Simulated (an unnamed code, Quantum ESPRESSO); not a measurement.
# ScS (Fm-3m): electron–phonon coupling with Quantum ESPRESSO, part 5 of 5

Each step names its level of theory.

So far, highest frequency, solved or plainly interpolated (cm⁻¹): step 4 (phonons and couplings with ph.x: Fermi–Dirac smearing of 0.1 eV) 337; step 5 (deformation potentials: PseudoDojo files, cutoff 1061.24 eV, Fermi–Dirac …, PBEsol PseudoDojo norm-conserving) 338. The relaxed cell has a = 5.146 Å (conventional setting).

### 7. Second program, linear response: Fermi–Dirac smearing of 0.1 eV

Level of this step: DFT PBEsol, scalar-relativistic, plane waves, PseudoDojo norm-conserving pseudopotentials (Quantum ESPRESSO).

ph.x gives each mode's frequency and linewidth; λ of a mode follows from Gaussian double-delta sums over the k mesh, here at four widths.

Input file ph.in:

```
phonons and couplings
&INPUTPH
  prefix          = 'x'
  outdir          = './tmp'
  tr2_ph          = 1.0d-15
  fildyn          = 'x.dyn'
  fildvscf        = 'dvscf'
  ldisp           = .true.
  nq1             = 2
  nq2             = 2
  nq3             = 2
  electron_phonon = 'simple'
  el_ph_ngauss    = 0
  el_ph_sigma     = 0.00734986
  el_ph_nsigma    = 4
  alpha_mix(1)    = 0.5
  amass(1)        = 44.9559
  amass(2)        = 32.06
/
```

Launch:

```sh
$ OMP_NUM_THREADS=1 mpirun -n 4 ph.x -nk 4 -in ph.in > ph.x.log
```

Output:

```text
[banner, memory and clock lines left out]
Program PHONON v.7.5

     ./tmp/x.save/

     IMPORTANT: XC functional enforced from input :
     Exchange-correlation= PBESOL
                           (   1   4  10   8   0   0   0)
     Any further DFT definition will be discarded
     Please, verify this is what you really want

     G-vector sticks info

     Reading collected, re-writing distributed wavefunctions in ./tmp/

     Dynamical matrices for ( 2, 2, 2)  uniform grid of q-points
     (   3 q-points):
       N         xq(1)         xq(2)         xq(3)
       1   0.000000000   0.000000000   0.000000000
       2  -0.353553391  -0.353553391   0.353553391
       3  -0.707106781   0.000000000   0.000000000

     Number and degeneracy of irreps per q-point
       N         xq(1)         xq(2)         xq(3)   N irreps
       1   0.000000000   0.000000000   0.000000000       2
        3   3
       2  -0.353553391  -0.353553391   0.353553391       4
        1   2   1   2
       3  -0.707106781   0.000000000   0.000000000       4
        1   1   2   2

     Saving dvscf to file. Distribute only q points, not irreducible representations.

     Calculation of q =    0.0000000   0.0000000   0.0000000

     phonons and couplings

     bravais-lattice index     =            0
     lattice parameter (alat)  =       6.8768  a.u.
     unit-cell volume          =     229.9525 (a.u.)^3
     number of atoms/cell      =            2
     number of atomic types    =            2
     kinetic-energy cut-off    =      78.0000  Ry
     charge density cut-off    =     312.0000  Ry
     convergence threshold     =      1.0E-15
     beta                      =       0.5000
     number of iterations used =            4
     Exchange-correlation= PBESOL
                           (   1   4  10   8   0   0   0)

     celldm(1)=    6.87677  celldm(2)=    0.00000  celldm(3)=    0.00000
     celldm(4)=    0.00000  celldm(5)=    0.00000  celldm(6)=    0.00000

     crystal axes: (cart. coord. in units of alat)
               a(1) = (  0.0000  0.7071  0.7071 )
               a(2) = (  0.7071  0.0000  0.7071 )
               a(3) = (  0.7071  0.7071  0.0000 )

     reciprocal axes: (cart. coord. in units 2 pi/alat)
               b(1) = ( -0.7071  0.7071  0.7071 )
               b(2) = (  0.7071 -0.7071  0.7071 )
               b(3) = (  0.7071  0.7071 -0.7071 )

     Atoms inside the unit cell:

     Cartesian axes

     site n.  atom      mass           positions (alat units)
        1  Sc     44.9559   tau(    1) = (    0.70711    0.70711    0.70711  )
        2  S      32.0600   tau(    2) = (    0.00000    0.00000    0.00000  )

     Computing dynamical matrix for
                    q = (   0.0000000   0.0000000   0.0000000 )

     49 Sym.Ops. (with q -> -q+G )

     G cutoff =  373.7349  (  21547 G-vectors)     FFT grid: ( 40, 40, 40)

     number of k points=    29  Fermi-Dirac smearing, width (Ry)=  0.0073

     PseudoPot. # 1 for Sc read from file:
     ./pseudo/Sc.upf
     Pseudo is Norm-conserving + core correction, Zval = 11.0
     Using radial grid of 1642 points,  6 beta functions with:
                l(1) =   0
                l(2) =   0
                l(3) =   1
                l(4) =   1
                l(5) =   2
                l(6) =   2

     PseudoPot. # 2 for S  read from file:
     ./pseudo/S.upf
     Pseudo is Norm-conserving + core correction, Zval =  6.0
     Using radial grid of 1146 points,  6 beta functions with:
                l(1) =   0
                l(2) =   0
                l(3) =   1
                l(4) =   1
                l(5) =   2
                l(6) =   2

     Mode symmetry, O_h (m-3m)  point group:

     Atomic displacements:
     There are    2 irreducible representations

     Representation     1      3 modes -  To be done

     Representation     2      3 modes -  To be done

     Alpha used in Ewald sum =   2.8000

     Representation #   1 modes #   1   2   3

     Self-consistent Calculation

     Pert. #  1: Fermi energy shift (Ry) =     3.8774E-26    -2.1943E-37
     Pert. #  2: Fermi energy shift (Ry) =     2.8004E-26     2.5077E-37
     Pert. #  3: Fermi energy shift (Ry) =    -1.9387E-26    -3.7616E-37

      thresh= 1.000E-02 alpha_mix =  0.500 |ddv_scf|^2 =  1.786E-07

     Pert. #  1: Fermi energy shift (Ry) =     1.7233E-26     2.9387E-39
     Pert. #  2: Fermi energy shift (Ry) =    -4.3082E-26     2.4489E-40
     Pert. #  3: Fermi energy shift (Ry) =    -2.1541E-26     1.7143E-39

      thresh= 4.226E-05 alpha_mix =  0.500 |ddv_scf|^2 =  2.419E-09

     Pert. #  1: Fermi energy shift (Ry) =     1.2925E-26    -3.0612E-41
     Pert. #  2: Fermi energy shift (Ry) =     2.1541E-27     1.5306E-40
     Pert. #  3: Fermi energy shift (Ry) =     1.2925E-26     2.2959E-40

      thresh= 4.918E-06 alpha_mix =  0.500 |ddv_scf|^2 =  4.502E-10

     Pert. #  1: Fermi energy shift (Ry) =    -4.0928E-26     5.7397E-42
     Pert. #  2: Fermi energy shift (Ry) =    -2.1541E-26    -1.1479E-41
     Pert. #  3: Fermi energy shift (Ry) =    -2.5849E-26     3.8265E-42

      thresh= 2.122E-06 alpha_mix =  0.500 |ddv_scf|^2 =  8.016E-12

     Pert. #  1: Fermi energy shift (Ry) =    -2.5849E-26     3.5873E-42
     Pert. #  2: Fermi energy shift (Ry) =    -4.3082E-27    -1.9132E-42
     Pert. #  3: Fermi energy shift (Ry) =    -8.6165E-27     1.9132E-42

      thresh= 2.831E-07 alpha_mix =  0.500 |ddv_scf|^2 =  2.161E-13

     Pert. #  1: Fermi energy shift (Ry) =    -4.3082E-27     2.5111E-42
[...]
thresh= 4.649E-08 alpha_mix =  0.500 |ddv_scf|^2 =  1.592E-15

[...]
thresh= 3.990E-09 alpha_mix =  0.500 |ddv_scf|^2 =  2.999E-16

     End of self-consistent calculation

     Convergence has been achieved

     Representation #   2 modes #   4   5   6

     Self-consistent Calculation

[...]
thresh= 1.000E-02 alpha_mix =  0.500 |ddv_scf|^2 =  2.029E-06

[...]
thresh= 1.424E-04 alpha_mix =  0.500 |ddv_scf|^2 =  1.353E-08

[...]
thresh= 1.163E-05 alpha_mix =  0.500 |ddv_scf|^2 =  1.932E-09

[...]
thresh= 4.395E-06 alpha_mix =  0.500 |ddv_scf|^2 =  9.462E-11

[...]
thresh= 9.727E-07 alpha_mix =  0.500 |ddv_scf|^2 =  2.606E-12

[...]
Pert. #  2: Fermi energy shift (Ry) =    -1.1848E-26     5.0820E-43
     Pert. #  3: Fermi energy shift (Ry) =     7.0009E-27    -7.1746E-43

      thresh= 1.614E-07 alpha_mix =  0.500 |ddv_scf|^2 =  5.736E-15

     Pert. #  1: Fermi energy shift (Ry) =    -2.2618E-26     2.1524E-42
[...]
a(2) = (   0.707107   0.000000   0.707107 )
               a(3) = (   0.707107   0.707107   0.000000 )

     reciprocal axes: (cart. coord. in units 2 pi/alat)
               b(1) = ( -0.707107  0.707107  0.707107 )
               b(2) = (  0.707107 -0.707107  0.707107 )
               b(3) = (  0.707107  0.707107 -0.707107 )

     PseudoPot. # 1 for Sc read from file:
     ./pseudo/Sc.upf
     Pseudo is Norm-conserving + core correction, Zval = 11.0
     Using radial grid of 1642 points,  6 beta functions with:
[...]
PseudoPot. # 2 for S  read from file:
     ./pseudo/S.upf
     Pseudo is Norm-conserving + core correction, Zval =  6.0
     Using radial grid of 1146 points,  6 beta functions with:
[...]
atomic species   valence    mass     pseudopotential
     Sc               11.00    44.95590     Sc( 1.00)
     S                 6.00    32.06000     S ( 1.00)

     48 Sym. Ops., with inversion, found

   Cartesian axes

     site n.     atom                  positions (alat units)
         1        Sc     tau(   1) = (   0.7071068   0.7071068   0.7071068  )
         2        S      tau(   2) = (   0.0000000   0.0000000   0.0000000  )

     number of k points=   118  Fermi-Dirac smearing, width (Ry)=  0.0073

     Number of k-points >= 100: set verbosity='high' to print them.

     Dense  grid:    21547 G-vectors     FFT dimensions: (  40,  40,  40)

     The potential is recalculated from file :
     ./tmp/_ph0/x.q_3/x.save/charge-density

     Starting wfcs are   14 atomic +    4 random wfcs

     Band Structure Calculation
     Davidson diagonalization with overlap

     ethr =  5.88E-11,  avg # of iterations = 17.5

     End of band structure calculation

     Number of k-points >= 100: set verbosity='high' to print the bands.

     the Fermi energy is    12.5212 ev

     Writing config to output data dir ./tmp/_ph0/x.q_3/x.save/ :
     XML data file

     phonons and couplings

     bravais-lattice index     =            0
     lattice parameter (alat)  =       6.8768  a.u.
     unit-cell volume          =     229.9525 (a.u.)^3
     number of atoms/cell      =            2
     number of atomic types    =            2
     kinetic-energy cut-off    =      78.0000  Ry
     charge density cut-off    =     312.0000  Ry
     convergence threshold     =      1.0E-15
     beta                      =       0.5000
     number of iterations used =            4
     Exchange-correlation= PBESOL
                           (   1   4  10   8   0   0   0)

     celldm(1)=    6.87677  celldm(2)=    0.00000  celldm(3)=    0.00000
     celldm(4)=    0.00000  celldm(5)=    0.00000  celldm(6)=    0.00000

     crystal axes: (cart. coord. in units of alat)
               a(1) = (  0.0000  0.7071  0.7071 )
               a(2) = (  0.7071  0.0000  0.7071 )
               a(3) = (  0.7071  0.7071  0.0000 )

     reciprocal axes: (cart. coord. in units 2 pi/alat)
               b(1) = ( -0.7071  0.7071  0.7071 )
               b(2) = (  0.7071 -0.7071  0.7071 )
               b(3) = (  0.7071  0.7071 -0.7071 )

     Atoms inside the unit cell:

     Cartesian axes

     site n.  atom      mass           positions (alat units)
        1  Sc     44.9559   tau(    1) = (    0.70711    0.70711    0.70711  )
        2  S      32.0600   tau(    2) = (    0.00000    0.00000    0.00000  )

     Computing dynamical matrix for
                    q = (  -0.7071068   0.0000000   0.0000000 )

     17 Sym.Ops. (with q -> -q+G )

     G cutoff =  373.7349  (  21547 G-vectors)     FFT grid: ( 40, 40, 40)

     number of k points=   118  Fermi-Dirac smearing, width (Ry)=  0.0073

     PseudoPot. # 1 for Sc read from file:
     ./pseudo/Sc.upf
     Pseudo is Norm-conserving + core correction, Zval = 11.0
     Using radial grid of 1642 points,  6 beta functions with:
[...]
l(5) =   2
                l(6) =   2

     PseudoPot. # 2 for S  read from file:
     ./pseudo/S.upf
     Pseudo is Norm-conserving + core correction, Zval =  6.0
     Using radial grid of 1146 points,  6 beta functions with:
                l(1) =   0
                l(2) =   0
                l(3) =   1
                l(4) =   1
                l(5) =   2
                l(6) =   2

     Mode symmetry, D_4h(4/mmm) point group:

     Atomic displacements:
     There are    4 irreducible representations

     Representation     1      1 modes -  To be done

     Representation     2      1 modes -  To be done

     Representation     3      2 modes -  To be done

     Representation     4      2 modes -  To be done

     Alpha used in Ewald sum =   2.8000

     Representation #   1 mode #   1

     Self-consistent Calculation

[...]
End of self-consistent calculation

     Convergence has been achieved

     Representation #   2 mode #   2

     Self-consistent Calculation

[...]
End of self-consistent calculation

     Convergence has been achieved

     Representation #   3 modes #   3   4

     Self-consistent Calculation

[...]
End of self-consistent calculation

     Convergence has been achieved

     Representation #   4 modes #   5   6

     Self-consistent Calculation

      thresh= 1.000E-02 alpha_mix =  0.500 |ddv_scf|^2 =  8.382E-06

      thresh= 2.895E-04 alpha_mix =  0.500 |ddv_scf|^2 =  2.515E-07

      thresh= 5.015E-05 alpha_mix =  0.500 |ddv_scf|^2 =  6.269E-09

      thresh= 7.918E-06 alpha_mix =  0.500 |ddv_scf|^2 =  4.340E-10

      thresh= 2.083E-06 alpha_mix =  0.500 |ddv_scf|^2 =  8.808E-12

      thresh= 2.968E-07 alpha_mix =  0.500 |ddv_scf|^2 =  3.693E-14

      thresh= 1.922E-08 alpha_mix =  0.500 |ddv_scf|^2 =  7.530E-15

      thresh= 8.678E-09 alpha_mix =  0.500 |ddv_scf|^2 =  2.422E-17

     End of self-consistent calculation

     Convergence has been achieved

     Number of q in the star =    3
     List of q in the star:
          1  -0.707106781   0.000000000   0.000000000
          2   0.000000000   0.000000000  -0.707106781
          3   0.000000000  -0.707106781   0.000000000

     Diagonalizing the dynamical matrix

     q = (   -0.707106781   0.000000000   0.000000000 )

 **************************************************************************
     freq (    1) =       3.381860 [THz] =     112.806701 [cm-1]
     freq (    2) =       3.381860 [THz] =     112.806701 [cm-1]
     freq (    3) =       3.503571 [THz] =     116.866564 [cm-1]
     freq (    4) =       9.757024 [THz] =     325.459292 [cm-1]
     freq (    5) =       9.757024 [THz] =     325.459292 [cm-1]
     freq (    6) =      10.118845 [THz] =     337.528351 [cm-1]
 **************************************************************************

     Mode symmetry, D_4h(4/mmm) point group:

     freq (   1-   2) =        112.8  [cm-1]   --> E_u  X_5' M_5'
     freq (   3-   3) =        116.9  [cm-1]   --> A_2u X_4' M_4'
     freq (   4-   5) =        325.5  [cm-1]   --> E_u  X_5' M_5'
     freq (   6-   6) =        337.5  [cm-1]   --> A_2u X_4' M_4'

     Gaussian Broadening:   0.007 Ry, ngauss=   0
     DOS = 13.697964 states/spin/Ry/Unit Cell at Ef= 12.521615 eV
     double delta at Ef =475.874892
[...]
Gaussian Broadening:   0.015 Ry, ngauss=   0
     DOS =  9.232345 states/spin/Ry/Unit Cell at Ef= 12.525699 eV
     double delta at Ef =141.291135
[...]
Gaussian Broadening:   0.022 Ry, ngauss=   0
     DOS =  7.861575 states/spin/Ry/Unit Cell at Ef= 12.515992 eV
     double delta at Ef = 84.410835
[...]
lambda(    5)=  0.0222   gamma=   15.90 GHz
     lambda(    6)=  0.0063   gamma=    4.82 GHz

     Gaussian Broadening:   0.029 Ry, ngauss=   0
     DOS =  7.302467 states/spin/Ry/Unit Cell at Ef= 12.505334 eV
     double delta at Ef = 77.065547
     lambda(    1)=  0.0215   gamma=    1.72 GHz
     lambda(    2)=  0.0215   gamma=    1.72 GHz
     lambda(    3)=  0.0788   gamma=    6.74 GHz
     lambda(    4)=  0.0256   gamma=   17.01 GHz
     lambda(    5)=  0.0256   gamma=   17.01 GHz
     lambda(    6)=  0.0082   gamma=    5.85 GHz
```

This step gave:

* highest frequency, solved or plainly interpolated: 337.5 cm⁻¹
* omega log against width: 13.27, 9.018, 8.95, 8.981 meV, at widths 0.1 to 0.4 eV

As ph.x prints them, no sum rule imposed; at the zone centre the sum is no linewidth. Double-delta sums:

```tsv
q1	q2	q3	star	mode	omega (meV)	lambda_q, sigma 0.1 eV	lambda_q, sigma 0.2 eV	lambda_q, sigma 0.3 eV	lambda_q, sigma 0.4 eV	half width at sigma 0.2 (meV)
0	0	0	1	1	-2.475	0	0	0	0	4.14e-5
0	0	0	1	2	-2.475	0	0	0	0	4.14e-5
0	0	0	1	3	-2.475	0	0	0	0	4.14e-5
0	0	0	1	4	40.14	0.0151	0.0261	0.0297	0.0308	0.08974
0	0	0	1	5	40.14	0.0151	0.0261	0.0297	0.0308	0.08974
0	0	0	1	6	40.14	0.0151	0.0261	0.0297	0.0308	0.08974
0	0	-0.5	4	1	8.32	0.3132	4.976	5.426	5.173	0.7343
0	0	-0.5	4	2	23	0.0664	0.1048	0.0962	0.0911	0.1181
0	0	-0.5	4	3	23	0.0664	0.1048	0.0962	0.0911	0.1181
0	0	-0.5	4	4	34.93	0.0046	0.0225	0.0244	0.0238	0.05848
0	0	-0.5	4	5	34.93	0.0046	0.0225	0.0244	0.0238	0.05848
0	0	-0.5	4	6	39.54	0.0017	0.034	0.0378	0.0339	0.1132
0	-0.5	-0.5	3	1	13.99	0.0244	0.011	0.0109	0.0215	0.004549
0	-0.5	-0.5	3	2	13.99	0.0244	0.011	0.0109	0.0215	0.004549
0	-0.5	-0.5	3	3	14.49	0.3104	0.1194	0.0748	0.0788	0.05343
0	-0.5	-0.5	3	4	40.35	0.0107	0.0146	0.0222	0.0256	0.05074
0	-0.5	-0.5	3	5	40.35	0.0107	0.0146	0.0222	0.0256	0.05074
0	-0.5	-0.5	3	6	41.85	0.0256	0.0098	0.0063	0.0082	0.03672
```

Mean over the q mesh without its centre; few wavevectors enter, so none of the widths can be taken as converged. Table of coupling constant λ, lambda by Gaussian width:

```tsv
Gaussian width (eV)	coupling constant λ, lambda
0.100	0.435
0.200	3.09
0.300	3.32
0.400	3.19
```

λ runs from 0.435 at 0.1 eV to 3.19 at 0.4 eV.

### 8. Results

* phonon run of the rows without a label of their own: PBEsol, q 2×2×2, k 8×8×8
* coupling λ by Gaussian sums at 0.2 eV, Quantum ESPRESSO, GBRV, cutoff 612 eV, q 2×2×2, k 10×10×10: 1.64
* coupling λ by Gaussian sums at 0.2 eV, the unnamed code, PseudoDojo, cutoff 1061 eV, q 2×2×2, k 8×8×8: 2.67
* coupling λ by Gaussian sums at 0.2 eV, Quantum ESPRESSO, PseudoDojo, cutoff 1061 eV, q 2×2×2, k 8×8×8: 3.09

In words: Under gradient-corrected functionals ph.x can misplace modes where the density is low; no frozen-phonon run checks these frequencies. With the same potentials, cutoff and meshes the two programs' mean λ differ by at most 14 % over the four widths. In the last run that gave them, λ from the Gaussian sums still varies by a factor of 7.6 between widths of 0.1 and 0.4 eV; these sums hold few wavevectors and leave out the zone centre.

[Logs are printed without paths, hosts, clocks, repeated set-up lines and the standing remarks that a program may print on its own settings, such as how far it seeks lower states.]

[Hosts, paths, dates, database ids (printed as entryN), source tags and the programs' standing remarks are cut or masked in the printed files.]
